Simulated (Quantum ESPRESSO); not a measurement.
# GdMg3: one coupling from two orders, and a test

Can a spin model with one coupling foretell the energy of a further order of GdMg3?

Method: PBE with U = 3.6 eV on Gd f (atomic projectors); plane waves with SSSP 1.3 efficiency PBE potentials, no spin-orbit coupling, in Quantum ESPRESSO 7.5.

## (1) The starting structure

It takes space group Fm-3m (No. 225, cubic). The conventional cell has a = 7.310 Å, b = 7.310 Å, c = 7.310 Å, α = 90.00°, β = 90.00°, γ = 90.00°. Nearest to Gd lie 8 Mg at 3.17 Å. Mg has 8 Mg at 3.17 Å nearest. Nearest to Mg lie 4 Gd at 3.17 Å and 4 Mg at 3.17 Å. Farther neighbours are not listed.

The cell comes from the Crystallography Open Database.

## (2) The parallel order

All energies count from this run.

pw.in reads:

```
&CONTROL
  calculation = 'scf'
  prefix = 'pwscf'
  outdir = './tmp'
  pseudo_dir = './pseudo'
  disk_io = 'nowf'
/
&SYSTEM
  ibrav = 0
  nat = 4
  ntyp = 2
  ecutwfc = 50
  ecutrho = 400
  nbnd = 23
  occupations = 'smearing'
  smearing = 'fd'
  degauss = 0.00999582
  nspin = 2
  starting_magnetization(1) = 0.3889
  starting_magnetization(2) = 0
/
&ELECTRONS
  conv_thr = 8d-09
  electron_maxstep = 150
  mixing_beta = 0.3
/
ATOMIC_SPECIES
Gd    157.2500 Gd.paw.z_18.atompaw.wentzcovitch.v1.2.upf
Mg     24.3050 Mg.pbe-n-kjpaw_psl.0.3.0.UPF
CELL_PARAMETERS bohr
   0.0000000000    6.9069489855    6.9069489855
   6.9069489855    0.0000000000    6.9069489855
   6.9069489855    6.9069489855    0.0000000000
ATOMIC_POSITIONS crystal
Gd      0.0000000000    0.0000000000    0.0000000000
Mg      0.5000000000    0.5000000000    0.5000000000
Mg      0.2500000000    0.2500000000    0.2500000000
Mg      0.7500000000    0.7500000000    0.7500000000
K_POINTS automatic
6 6 6 0 0 0
HUBBARD {atomic}
U Gd-4f 3.6000
```

On the command line:

```
> OMP_NUM_THREADS=1 mpirun -n 4 pw.x -nk 4 -in pw.in > pw.out
```

The log of the run:

```text
Program PWSCF v.7.5 starts
     [... lines left out ...]
     number of atoms/cell      =            4
     [... lines left out ...]
     number of electrons       =        24.00
     number of Kohn-Sham states=           23
     kinetic-energy cutoff     =      50.0000  Ry
     charge density cutoff     =     400.0000  Ry
     scf convergence threshold =      8.0E-09
     [... lines left out ...]
     48 Sym. Ops., with inversion, found
     [... lines left out ...]
     number of k points=    16  Fermi-Dirac smearing, width (Ry)=  0.0100
     [... lines left out ...]
     iteration # 23     ecut=    50.00 Ry     beta= 0.30
     [... lines left out ...]
     Magnetic moment per site  (integrated on atomic sphere of radius R)
     atom   1 (R=0.253)  charge= 15.8424  magn=  7.1713
     atom   2 (R=0.253)  charge=  1.0480  magn= -0.0307
     atom   3 (R=0.253)  charge=  1.1440  magn=  0.0096
     atom   4 (R=0.253)  charge=  1.1440  magn=  0.0096
     [... lines left out ...]
     Tr[ns(  1)] (up, down, total) =   7.01101  0.02026  7.03127
     [... lines left out ...]
     the Fermi energy is     6.6706 ev
!    total energy              =    -784.87498315 Ry
     [... lines left out ...]
     estimated scf accuracy    <          4.2E-09 Ry
     smearing contrib. (-TS)   =      -0.00838964 Ry
     [... lines left out ...]
     total magnetization       =     7.31 Bohr mag/cell
     absolute magnetization    =     7.44 Bohr mag/cell
     convergence has been achieved in  23 iterations
   JOB DONE.
```

Elapsed: 88 s, on 4 MPI ranks of Intel Xeon 6975P-C (Granite Rapids), shared host; peak memory 1.3 GiB; 5.8 min of CPU time.

Spin moment in the atom's sphere by atom:

```
atom  spin moment in the atom's sphere (μB)
 Gd1                                   7.17
 Mg2                                  -0.03
 Mg3                                   0.01
 Mg4                                   0.01
```

Numbers from this step:

- smearing term TS: 0.1141 eV
- magnetization: 7.315 μB
- absolute magnetization: 7.437 μB
- final state: ferromagnetic

## (3) The orders used for the fit

The other orders were run with the same settings, on meshes that hold the same points. Free energies are divided by the number of Gd atoms; q is in fractions of the reciprocal vectors of the first run's cell.

```csv
order,atoms,mesh,free energy (eV),eV per Gd,largest moment (μB)
F +,4,6×6×6,-10678.7682,-10678.7682,7.17
"AF q=(0,0,1/2) +-",8,6×6×3,-21357.6013,-10678.8007,7.28
```

## (4) Counting neighbours

With E = −Σ J e_i·e_j over ordered pairs of unit vectors, turning a neighbour from parallel to opposed costs 2J a Gd atom. So an order lies 2 Σ n J over the parallel one, n being the opposed neighbours in each shell.

```
shell  distance (Å)  neighbours  opposed in AF q=(0,0,1/2) +-  opposed in AF q=(0,1/2,1/2) +-
   J1          5.17          12                             6                               8
   J2          7.31           6                             6                               0
```

Only J1 is kept, as an effective coupling that takes up all reversed shells.

## (5) Solving

```
2 × 6 × J1 = -32.5 meV    (AF q=(0,0,1/2) +-)
J1 = -2.71 meV
```

## (6) The test

The couplings now give the orders that were left out:

```
2 × 8 × (-2.71) = -43.4 meV    (AF q=(0,1/2,1/2) +-)
```

The runs themselves:

```
              order  atoms   mesh  free energy (eV)    eV per Gd  largest moment (μB)  over the parallel order (meV)  foretold (meV)
AF q=(0,1/2,1/2) +-      8  6×3×6       -21357.5928  -10678.7964                 7.26                          -28.2           -43.4
```

## (7) One more shell

One way to take up the miss is the next shell. Both differences then fix both couplings, and no order is left for a test.

```
2 × 6 × J1 + 2 × 6 × J2 = -32.5 meV    (AF q=(0,0,1/2) +-)
2 × 8 × J1 = -28.2 meV    (AF q=(0,1/2,1/2) +-)
J1 = -1.76 meV
J2 = -0.95 meV
```

## (8) Outcome

```yaml
effective_j1_gd_gd_at_5p17_a: -2.71 meV
largest_miss_on_the_orders_left_out: 15 meV
j1_with_two_shells: -1.76 meV
j2_with_two_shells: -0.95 meV
```

What this shows: The model misses the order left out by 15 meV, 47 % of the largest energy difference, so it fails: these couplings alone don't describe the crystal. With the next shell added the couplings are J1 = -1.76 and J2 = -0.95 meV, untested. The largest moment changes by 1.5 % between the orders. Shells that were dropped are folded into the couplings or show in the miss. The 4f shell is half filled, so the spin-only picture is fair. Energies are free energies at an electronic temperature of 1580 K, which lowers moments and differences where the moments are itinerant.

[Logs and program files are shortened in this print: banners, set-up blocks, solver, clock and traceback lines can be left out without a mark of their own.]

[Logs are printed without paths, hosts, clocks, repeated set-up lines and the standing remarks that a program may print on its own settings, such as how far it seeks lower states.]

[Hosts, paths, dates, database ids (printed as entryN), source tags and the programs' standing remarks are cut or masked in the printed files.]

[Where a cell is said to come from a database of computed structures, the database is the Materials Project.]
